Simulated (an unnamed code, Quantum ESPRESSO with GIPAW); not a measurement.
# Working through the 1H shielding tensor of Ca(OH)2 (Portlandite)

A GIPAW calculation (PBEsol, plane-wave PAW, Quantum ESPRESSO with GIPAW in a patched development version; no macroscopic shape term) gives this shielding tensor, in ppm and Cartesian axes, for one H site of Ca(OH)2 (Portlandite) (atom 4; bound to O; site symmetry 3m):

```
     15.990        0.000        0.000
      0.000       15.990        0.000
      0.000        0.000       29.943
```

The cell is the P-3m1 form of a database entry, atoms relaxed, static and at 0 K.

To turn shieldings into shifts, lines fitted to measured solids are used. 1H: δ = (29.91 − σ) / 1.220, zero at TMS, fitted to 10 measured values, from Ca(BH4)2, CsH2PO4, LiBH4, LiH, MgH2, NaH, NaOH and NH4H2PO4, with a scatter of 0.54 ppm r.m.s. (this compound left out), with σ taken with the shape term of a sphere (7.1 ppm here). Kinds of site that fitted badly were split off after the misses were seen, so the scatter is that of the points kept.

**Task.** Find the isotropic shielding, the principal values, span and skew, and the reduced anisotropy and asymmetry, and turn them into shifts.

1. The isotropic value is a third of the trace: (15.990 + 15.990 + 29.943) / 3 = 20.64 ppm.

2. Line positions depend to first order on the symmetric part alone, (σ + σᵀ)/2, which here differs from the tensor by rounding at most. Less the isotropic value it is

```
     -4.651        0.000        0.000
      0.000       -4.651        0.000
      0.000        0.000        9.302
```

3. For this traceless matrix D, let p = tr(D²)/6 = 21.63 and q = det(D)/2 = 100.6. With φ = arccos(q / p^(3/2)) / 3 = 0.00°, the eigenvalues are 2√p cos(φ + 120°·m): 9.30, -4.65 and -4.65. So σ11 = 15.99, σ22 = 15.99 and σ33 = 29.94 ppm.

4. Span Ω = σ33 − σ11 = 13.95 ppm. Skew κ = 3(σ_iso − σ22)/Ω = 1.00.

5. In the Haeberlen order, zz is the value farthest from σ_iso (29.94), yy the nearest (15.99). The reduced anisotropy is σ_zz − σ_iso = 9.30 ppm and η = (σ_yy − σ_xx)/(σ_zz − σ_iso) = 0.00. η = 0 and κ = ±1 follow from the axis through the site.

6. On the shift scale δ = (29.91 − σ − 7.06) / 1.220: δ_iso = 1.81 ppm, δ11 = 5.62, δ22 = 5.62, δ33 = -5.81 ppm. From the shielding alone, a static powder pattern of a rigid site has its edges at δ11 and δ33 and its peak at δ22; dipolar couplings among these abundant spins would blur it. The line's scatter, 0.54 ppm, is the least error to expect on δ_iso. The slope was fitted to isotropic values, so its use on principal values is an assumption. The sphere's term is a rough estimate taken as isotropic; its anisotropy can move the principal values by a few ppm, most in hexagonal and trigonal cells, where this build's susceptibility is unreliable.

Wall times in the study that this comes from, which may hold more runs than are used here (PBEsol, CaH2O2, 5 atoms, k-mesh 6×6×4, cutoff 55 Ry), all on 4 MPI ranks of Arm Neoverse V2, shared host:

| program | run | wall time |
| --- | --- | --- |
| Quantum ESPRESSO | SCF | 24 s |
| Quantum ESPRESSO's gipaw.x | NMR shieldings | 2.4 min |

Each time is that of one step. Some steps read the files of earlier runs, which need not all be listed here.

[Banner, clock, file and message-heading lines were taken out of the pw.x and gipaw.x logs.]

[Logs are printed without paths, hosts, clocks, repeated set-up lines and the standing remarks that a program may print on its own settings, such as how far it seeks lower states.]

[Hosts, paths, dates, database ids (printed as entryN), source tags and the programs' standing remarks are cut or masked in the printed files.]

[This study's Quantum ESPRESSO runs used a patched development version (8.0dev).]
